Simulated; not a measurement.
# Bands by layer and vacuum level of monolayer GeS

Aim: the bands that angle-resolved photoemission would see on monolayer GeS, and the vacuum level.

Main program and level: unnamed code; DFT, PBEsol, plane-wave PAW, default files, scalar-relativistic, in the first sound run; inputs show where later runs differ.

## (1) Set-up

Symmetry: Pnma, No. 62, orthorhombic system. The conventional cell has a = 10.481 Å, b = 3.646 Å, c = 4.299 Å, α = 90.00°, β = 90.00°, γ = 90.00°. Nearest to Ge lie 3 S at 2.44 to 2.45 Å. Nearest to S lie 3 Ge at 2.44 to 2.45 Å. Farther neighbours and most contacts between anions are not listed.

## (2) The crystal that the slab is cut from

The crystal itself, as given and without relaxation, is the reference for what the surface changes.

input.yaml reads:

```yaml
crystal:
  lattice:
    - [10.481, 0.0, 0.0]
    - [0.0, 3.646, 0.0]
    - [0.0, 0.0, 4.299]
  atoms:
    - { symbol: Ge, position: [0.8779, 0.75, 0.8723] }
    - { symbol: Ge, position: [0.6221, 0.25, 0.3723] }
    - { symbol: Ge, position: [0.3779, 0.75, 0.6277] }
    - { symbol: Ge, position: [0.1221, 0.25, 0.1277] }
    - { symbol: S, position: [0.1505, 0.75, 0.4977] }
    - { symbol: S, position: [0.3495, 0.25, 0.9977] }
    - { symbol: S, position: [0.6505, 0.75, 0.0023] }
    - { symbol: S, position: [0.8495, 0.25, 0.5023] }
kpoints:
  mp_grid: { grid: [4, 8, 6] }
scf:
  occupations: { method: fermi_dirac, width: 0.02 }
  n_extra_bands: 12
hamiltonian:
  xc: pbesol
  pseudopotentials: { kind: paw }
output:
  forces: true
  stress: true
  efg: { contact_densities: true }
  dos:
    projected: true
    de: 0.05
    e_range: [-30, 12]
    nscf_kmesh: { grid: [4, 12, 10] }
```

The run is started by

```bash
> dft run input.yaml --threads 4 --pin off --max-ram 10240MiB --backend cpu --events-out ev --progress --plain --runs-dir out
```

Numbers of over 12 decimals in the logs are rounded to 6 here.

What it wrote:

```text
scf.n_extra_bands = 12 over 40 filled bands (N_el = 80.0): the run solves 52 bands
Engine: dft, aarch64-unknown-linux-gnu
Pseudopotentials: kind: paw
Pseudopotential: Ge, paw, valence charge 14, recommended cutoff 420 eV (normal), Ge.paw
Pseudopotential: S, paw, valence charge 6, recommended cutoff 420 eV (normal), S.paw
Functional definition: PBEsol
  exchange = pbesol_x
  correlation = pbesol_c
Crystal: 8 atoms, lattice volume = 164.281 Å³
Basis set: ecut = 420 eV, 3225 PW (Γ), exchange–correlation on 144×50×60 points (8 copies of the dense FFT grid, shifted against one another)
Bands: 52, of which v1, the nominal top of the filled ones, is band 40 counted from 1 (39 counted from 0)
Symmetry: 8 space group operations
Space group: Pnma (ITA 62), of the structure as read, at distance tolerance 5.5e-5 Å
k-points: 60 of 192
Non-local potential: Ge, projectors of the file, l = 0: 2, l = 1: 2, l = 2: 3, l = 3: 1
Non-local potential: S, projectors of the file, l = 0: 2, l = 1: 2, l = 2: 2
PAW form: soft (Blöchl's): semilocal exchange-correlation on the pseudo side does not see the compensation charge
PAW frozen core: Ge, regenerated for the run's functional, and the local potential with it (the file was generated under x = pbe(κ = 0.804, μ = 0.219515), c = pbe(β = 0.066725))
PAW frozen core: S, regenerated for the run's functional, and the local potential with it (the file was generated under x = pbe(κ = 0.804, μ = 0.219515), c = pbe(β = 0.066725))
PAW one-centre angular grid: Ge, 590 points (default); XC on 64 Gauss nodes
PAW one-centre angular grid: S, 110 points (default); XC on 64 Gauss nodes
Initial density: superposition of atomic densities (neutral atoms: chi_scale 0, normalization atom), corrected by the library's trained network
Initial wavefunctions: pseudopotential atomic-orbital guess
Functional: x = pbesol(κ = 0.804, μ = 0.123457), c = pbesol(β = 0.046)
SCF iter   1: F=—  HF=-20556.008655 eV  |F-HF|=—  |Δ(HF+E_count)|=         —  Δρ=5.47e-3  dr2=9.30e-2  ethr=1.77e-3  ⟨swp⟩=6.2  Hψ=11987  notcnv=0  defer=3
preconditioner: auto → Resta (q_TF=auto, 2.420 Å⁻¹)  ε∞=2.9  [insulator: Δε(μ)=0.977 eV  Ē_g=18.875 eV  σ=0.020 eV  W_gap=1.00  n_scr=44 (ndim 8)  ℏωp=25.9 eV  f_vac=0.000  D(μ)=0.00/eV (n_scr^D=0)  ε∞_Penn≈2.9]
SCF iter   2: F=—  HF=-20555.987745 eV  |F-HF|=—  |Δ(HF+E_count)|=   2.09e-2  Δρ=2.82e-3  dr2=2.43e-2  ethr=1.16e-4  ⟨swp⟩=2.0  Hψ=3985  notcnv=0  defer=329
SCF iter   3: F=—  HF=-20555.981792 eV  |F-HF|=—  |Δ(HF+E_count)|=   5.95e-3  Δρ=3.76e-4  dr2=2.69e-4  ethr=3.03e-5  ⟨swp⟩=2.0  Hψ=4143  notcnv=0  defer=329
SCF iter   4: F=—  HF=-20555.981793 eV  |F-HF|=—  |Δ(HF+E_count)|=   5.44e-7  Δρ=7.76e-5  dr2=8.21e-6  ethr=3.37e-7  ⟨swp⟩=2.0  Hψ=3951  notcnv=0  defer=329
SCF iter   5: F=—  HF=-20555.981949 eV  |F-HF|=—  |Δ(HF+E_count)|=   1.56e-4  Δρ=3.35e-5  dr2=1.39e-6  ethr=1.03e-8  ⟨swp⟩=2.0  Hψ=5191  notcnv=0  defer=329
SCF iter   6: F=-20555.981948 eV  HF=-20555.981948 eV  |F-HF|=6.42e-8  |Δ(HF+E_count)|=   1.19e-6  Δρ=8.13e-6  dr2=7.51e-8  ethr=1.25e-10  ⟨swp⟩=7.6  Hψ=14934  notcnv=0
SCF 1 converged in 6 iterations: F = -20555.981948 eV  dr2 = 7.51e-8
  greatest PAW one-centre occupation: 0.998 electrons in one spin orbital (limit 2), on the Ge atom at site 2 (counted from 0), in its partial waves of l = 2
NSCF: frozen V_eff on 126 k-points
SCF converged after 6 iterations
Free energy (F): -20555.981948 eV
Harris-Foulkes:  -20555.981948 eV  (|F-HF|=6.42e-8)
Internal energy: -20555.981948 eV  (E = F + TS)
E sigma→0 (E₀):  -20555.981948 eV
Fermi energy:    7.994631 eV
--- Per-component energies (eV) ---
  E_band       = -607.698602
  E_kinetic    = 863.467066
  E_local      = -10264.381380  (includes V_loc(G=0)·N_el)
  E_nonlocal   = 1779.462386
  E_hartree    = 4428.882924
  E_xc         = -682.667758
  E_vxc        = -605.451921  (∫ρ·V_xc dr)
  E_paw        = -10234.589513  (= ΣΔE_a)
  E_vpaw       = -1238.583242  (= ΣTr[D̂ρ^β])
  E_aug_tail   = 0.001323  (compensation charges beyond the density's cutoff)
  E_ewald      = -6450.076537
  E_core_change = 3.919542  (= ΣΔE_core)
  E_smearing   = -0.000000  (= −TS)
  E_closure    = 0.000000  (closes the sum)
  Σ components = -20555.981948   (vs F -20555.981948, Δ=0.00e0)
--- Forces (eV/Å), atoms counted from 1 ---
  atom   1  Ge     0.04115973     0.00000000     0.06937946
  atom   2  Ge    -0.04115973     0.00000000     0.06937946
  atom   3  Ge     0.04115973    -0.00000000    -0.06937946
  atom   4  Ge    -0.04115973    -0.00000000    -0.06937946
  atom   5  S     -0.01736746     0.00000000     0.07549516
  atom   6  S      0.01736746     0.00000000     0.07549516
  atom   7  S     -0.01736746    -0.00000000    -0.07549516
  atom   8  S      0.01736746    -0.00000000    -0.07549516
  max |Σ_I F_I| component: 3.47e-18 eV/Å
--- Stress (GPa, compression-positive) ---
       -1.157947       0.000000       0.000000
        0.000000      -0.843737      -0.000000
        0.000000      -0.000000      -0.942183
  P = ⅓ Tr σ = -0.9813 GPa (-9.813 kbar)
--- PAW observables at the nuclei: V_zz in 10²¹ V/m², potentials from the cell's mean, atoms counted from 1 ---
  atom   1  Ge V_zz =    -7.401988   η = 0.3451   by run symmetry: allowed
            electrostatic potential = -4320.467622 V   contact ρ = 209892.994809 e/Å³
  atom   2  Ge V_zz =    -7.401988   η = 0.3451   by run symmetry: allowed
            electrostatic potential = -4320.467622 V   contact ρ = 209892.994809 e/Å³
  atom   3  Ge V_zz =    -7.401988   η = 0.3451   by run symmetry: allowed
            electrostatic potential = -4320.467622 V   contact ρ = 209892.994809 e/Å³
  atom   4  Ge V_zz =    -7.401988   η = 0.3451   by run symmetry: allowed
            electrostatic potential = -4320.467622 V   contact ρ = 209892.994809 e/Å³
  atom   5  S  V_zz =    -5.366386   η = 0.0227   by run symmetry: allowed
            electrostatic potential = -1633.398959 V   contact ρ = 19703.754264 e/Å³
  atom   6  S  V_zz =    -5.366386   η = 0.0227   by run symmetry: allowed
            electrostatic potential = -1633.398959 V   contact ρ = 19703.754264 e/Å³
  atom   7  S  V_zz =    -5.366386   η = 0.0227   by run symmetry: allowed
            electrostatic potential = -1633.398959 V   contact ρ = 19703.754264 e/Å³
  atom   8  S  V_zz =    -5.366386   η = 0.0227   by run symmetry: allowed
            electrostatic potential = -1633.398959 V   contact ρ = 19703.754264 e/Å³
--- Band table (eV; the first three rows and the last of 60) ---
  k-point 0: bands = [... 36 lower, 5.8061, 6.6061, 6.6162, 7.4639, 8.5175, 9.9448, 10.1402, 10.4443, ... 8 higher]
  k-point 1: bands = [... 36 lower, 5.8779, 6.1415, 7.0473, 7.3556, 8.6524, 9.7742, 10.1739, 10.2675, ... 8 higher]
  k-point 2: bands = [... 36 lower, 5.8521, 7.0036, 7.0537, 7.4317, 8.9619, 9.2965, 9.5175, 9.9803, ... 8 higher]
  k-point 59: bands = [... 36 lower, 6.0226, 6.0226, 6.0226, 6.0226, 10.2274, 10.2274, 10.2274, 10.2274, ... 8 higher]
```

It took 21 s on 4 threads of Arm Neoverse V1, shared host; peak memory 0.82 GiB.

In the SCF lines HF is the Harris–Foulkes energy and dr2 the Hartree energy of the density residual, in eV; the loop may stop once dr2 is under the threshold and the program's other checks hold. Hψ counts applications of the Hamiltonian.

Numbers from this step:

| Property | Result |
| --- | --- |
| free energy | -20555.9819 eV |
| Fermi energy | 7.995 eV |
| symmetry operations | 8 |
| pressure | -0.9813 GPa |
| gap on the k-mesh | 1.054 eV |
| zero of energy | valence-band maximum |
| share of occupied states in no projected shell | 0.0036 of the occupied states in the window |

The spectra weight each projected shell by its atomic cross section (Dirac–Hartree–Slater) and angular factor, for linear light with the analyser at 0° from the polarisation. Broadening, on top of any smearing of the DOS itself: a Gaussian of 0.1 eV and a Lorentzian of 0.2 eV plus 0.03 times the binding energy (full widths), Fermi edge at 300 K. Curves are cut 10 eV under the photon energy, above any shell that the free atom's threshold puts out of reach, or at the lower edge of the window: 11.2 eV at 21.2 eV, 25.9 eV at 60 eV, 25.9 eV at 900 eV, 25.9 eV at 1486.7 eV and 25.9 eV at 5950 eV. Dipole terms alone, which is rough above 3 keV; no background, satellites or final-state effects.

Share of each shell in the spectrum's area (%), by photon energy:

```
shell  21.2 eV  60 eV  900 eV  1486.7 eV  5950 eV
Ge 4s      0.0    5.8     3.9        7.7     37.6
Ge 4p     20.8    0.6     2.2        3.6      6.0
Ge 3d      0.0   55.4    83.7       74.3     25.5
 S 3s      0.0   14.6     5.7        9.8     28.2
 S 3p     79.2   23.5     4.5        4.6      2.7
```

## (3) Relaxing the atoms

System of this step: GeS. The cell holds 4 atoms: 2 Ge and 2 S. Cell: a = 3.646 Å, b = 4.299 Å, c = 17.681 Å, α = 90.0°, β = 90.0°, γ = 90.0°. It derives from GeS. How the cell was made: sheets cut from a layered crystal; 1 sheet. Regions: L1, 2 atoms (1 S and 1 Ge); L2, 2 atoms (1 Ge and 1 S). Vacuum lies along c.

The cut or typed positions aren't at rest, and spectra shift with geometry, so the relaxation comes first. A dispersion term is on.

input.yaml reads:

```yaml
crystal:
  lattice:
    - [3.646, 0.0, 0.0]
    - [0.0, 4.299, 0.0]
    - [0.0, 0.0, 17.6810398]
  atoms:
    - { symbol: Ge, position: [0.75, 0.6277, 0.575816802] }
    - { symbol: S, position: [0.25, 0.9977, 0.558981797] }
    - { symbol: S, position: [0.75, 0.4977, 0.441018203] }
    - { symbol: Ge, position: [0.25, 0.1277, 0.424183198] }
kpoints:
  mp_grid: { grid: [6, 6, 1] }
scf:
  occupations: { method: fermi_dirac, width: 0.02 }
  n_extra_bands: 8
hamiltonian:
  xc: pbesol
  pseudopotentials: { kind: paw }
  dispersion: d3bj
output:
  forces: true
  write_potential: true
  volumetric_format: []
relax:
  f_tol: 0.03
  max_steps: 45
```

What it wrote:

```text
[...]
Crystal: 4 atoms, lattice volume = 277.135 Å³
Basis set: ecut = 420 eV, 5425 PW (Γ), exchange–correlation on 50×60×240 points (8 copies of the dense FFT grid, shifted against one another)
Bands: 28, of which v1, the nominal top of the filled ones, is band 20 counted from 1 (19 counted from 0)
Symmetry: 4 space group operations
[...]
k-points: 16 of 36 (time reversal used)
[...]
SCF iter   1: F=—  HF=-10278.296040 eV  |F-HF|=—  |Δ(HF+E_count)|=         —  Δρ=2.55e-3  dr2=3.20e-2  ethr=1.77e-3  ⟨swp⟩=7.2  Hψ=2286  notcnv=0
[...]
SCF iter   6: F=-10278.289758 eV  HF=-10278.289758 eV  |F-HF|=1.88e-7  |Δ(HF+E_count)|=   3.27e-6  Δρ=8.00e-6  dr2=2.22e-7  ethr=7.30e-9  ⟨swp⟩=8.1  Hψ=2966  notcnv=0
SCF 1 converged in 6 iterations: F = -10278.289758 eV  dr2 = 2.22e-7
[...]
relax step   1: F+E_penalty+E_count = -10278.28975849 eV  Δ(F+E_penalty+E_count) = +0.000e0 eV  max|allowed force component| = 3.547e-1 eV/Å  Δτ_max = 0.0000 Å  (6 SCF iters, dr2 threshold 2.25e-5 eV, accepted)
[...]
iter 1 solved again at ethr=8.11e-6 eV; its pass at ethr=3.10e-3 eV (dr2=3.24e-3 eV) is discarded
[...]
SCF iter   4: F=-10278.312362 eV  HF=-10278.312361 eV  |F-HF|=1.12e-6  |Δ(HF+E_count)|=   8.00e-6  Δρ=3.28e-5  dr2=2.65e-6  ethr=1.97e-8  ⟨swp⟩=9.6  Hψ=3391  notcnv=0
SCF 2 converged in 4 iterations: F = -10278.312362 eV  dr2 = 2.65e-6
relax step   2: F+E_penalty+E_count = -10278.31236164 eV  Δ(F+E_penalty+E_count) = -2.260e-2 eV  max|allowed force component| = 1.245e-1 eV/Å  Δτ_max = 0.0448 Å  (4 SCF iters, dr2 threshold 7.86e-6 eV, accepted)
SCF iter   1: F=—  HF=-10278.321104 eV  |F-HF|=—  |Δ(HF+E_count)|=         —  Δρ=1.28e-3  dr2=2.57e-3  ethr=1.01e-4  ⟨swp⟩=6.1  Hψ=1487  notcnv=0  defer=45
[...]
SCF iter   5: F=-10278.320848 eV  HF=-10278.320848 eV  |F-HF|=6.73e-8  |Δ(HF+E_count)|=   3.19e-7  Δρ=7.37e-6  dr2=2.36e-7  ethr=2.42e-9  ⟨swp⟩=10.1  Hψ=2961  notcnv=0
SCF 3 converged in 5 iterations: F = -10278.320848 eV  dr2 = 2.36e-7
[...]
relax step   3: F+E_penalty+E_count = -10278.32084752 eV  Δ(F+E_penalty+E_count) = -8.486e-3 eV  max|allowed force component| = 2.894e-2 eV/Å  Δτ_max = 0.0444 Å  (5 SCF iters, dr2 threshold 9.68e-7 eV, accepted)
[...]
SCF iter   2: F=-10278.320848 eV  HF=-10278.320848 eV  |F-HF|=4.69e-8  |Δ(HF+E_count)|=   7.05e-6  Δρ=2.94e-6  dr2=2.35e-8  ethr=2.50e-10  ⟨swp⟩=7.2  Hψ=2801  notcnv=0
SCF 4 converged in 2 iterations: F = -10278.320848 eV  dr2 = 2.35e-8
relax step   4: F+E_penalty+E_count = -10278.32084765 eV  Δ(F+E_penalty+E_count) = -1.212e-7 eV  max|allowed force component| = 2.899e-2 eV/Å  Δτ_max = 0.0000 Å  (2 SCF iters, accepted)
NSCF: frozen V_eff on 16 k-points
the band table was solved once a step of the walk had ended and its energy, with any forces and stress, was formed, with the checks that follow a solve (2857 applications of the Hamiltonian). They found nothing against the state; the energy, forces and stress were not computed again (output.eigenvalues in the input reference)
SCF converged after 2 iterations
Free energy (F): -10278.320848 eV
[...]
Internal energy: -10278.320848 eV  (E = F + TS)
E sigma→0 (E₀):  -10278.320848 eV
Fermi energy:    -0.539430 eV
[...]
--- Forces (eV/Å), atoms counted from 1 ---
  atom   1  Ge     0.00000000    -0.00432674     0.01308817
  atom   2  S      0.00000000     0.00433251     0.02899172
  atom   3  S      0.00000000     0.00433251    -0.02899172
  atom   4  Ge     0.00000000    -0.00432674    -0.01308817
  max |Σ_I F_I| component: 1.16e-5 eV/Å
--- Band table (eV; the first three rows and the last of 16) ---
  k-point 0: bands = [... 16 lower, -4.4475, -3.0775, -2.9599, -1.4295, 0.3995, 1.4500, 2.2720, 3.1083, ... 4 higher]
  k-point 1: bands = [... 16 lower, -4.3058, -2.9632, -2.3835, -1.7893, 0.6734, 1.6615, 1.6703, 2.6856, ... 4 higher]
  k-point 2: bands = [... 16 lower, -3.7205, -3.0735, -2.3168, -1.3524, 0.6624, 1.2726, 1.8238, 2.1026, ... 4 higher]
  k-point 15: bands = [... 16 lower, -5.1508, -5.1508, -2.7055, -2.7055, 2.2605, 2.2605, 3.5373, 3.5373, ... 4 higher]
--- Relaxed structure (4 steps of the walk, 4 accepted, 0 SCFs on fresh bases) ---
  F+E_penalty+E_count = -10278.32084765 eV   max|allowed force component| = 2.899e-2 eV/Å
  atoms:
    - { symbol: Ge, position: [0.75, 0.621635, 0.571048] }
    - { symbol: S, position: [0.250000, 1.003765, 0.560641] }
    - { symbol: S, position: [0.75, 0.503765, 0.439359] }
    - { symbol: Ge, position: [0.250000, 0.121635, 0.428952] }
```

Wall time 7.5 s (4 threads); peak memory 0.55 GiB; 29 s of CPU time.

Relaxation path:

```
step  energy less that of the first step (eV)  largest force component (eV/Å)
   1                                   0.0000                          0.3547
   2                                  -0.0226                          0.1245
   3                                  -0.0311                          0.0289
   4                                  -0.0311                          0.0290
```

Forces are held to the 4 operations that the run works with; a distortion that breaks them can't arise in this run.

The atoms that moved most (Å):

```
atom     dx      dy      dz  length
 Ge1  0.000  -0.026  -0.084   0.088
 Ge4  0.000  -0.026   0.084   0.088
  S2  0.000   0.026   0.029   0.039
  S3  0.000   0.026  -0.029   0.039
```

The relaxed structure:

```xyz
4
Lattice="3.6460 0.0000 0.0000 0.0000 4.2990 0.0000 0.0000 0.0000 17.6810" Properties=species:S:1:pos:R:3
Ge    2.7345    2.6724   10.0967
S     0.9115    4.3152    9.9127
S     2.7345    2.1657    7.7683
Ge    0.9115    0.5229    7.5843
```

A gap read on the k-mesh alone can miss the band edges.

Numbers from this step:

```yaml
free_energy: -10278.3208 eV
fermi_energy: -0.5394 eV
symmetry_operations: 4
gap_on_the_k_mesh: 1.626 eV
ionisation_potential_upper_face: 4.998 eV
upper_vacuum_level_less_the_lowest_empty_level_kohn_sham_affinity: 3.373 eV
ionisation_potential_lower_face: 4.998 eV
```

The relaxation ends 7.8 meV an atom lower, with a largest force component of 0.029 eV/Å.

[end of part 1 of 3]

[Logs are printed without paths, hosts, clocks, repeated set-up lines and the standing remarks that a program may print on its own settings, such as how far it seeks lower states.]

[Hosts, paths, dates, database ids (printed as entryN), source tags and the programs' standing remarks are cut or masked in the printed files.]

[Maps of the electrostatic potential energy from the program leave out the sawtooth potential of an applied field or a dipole correction, so their vacuum need not be flat; work functions include it.]
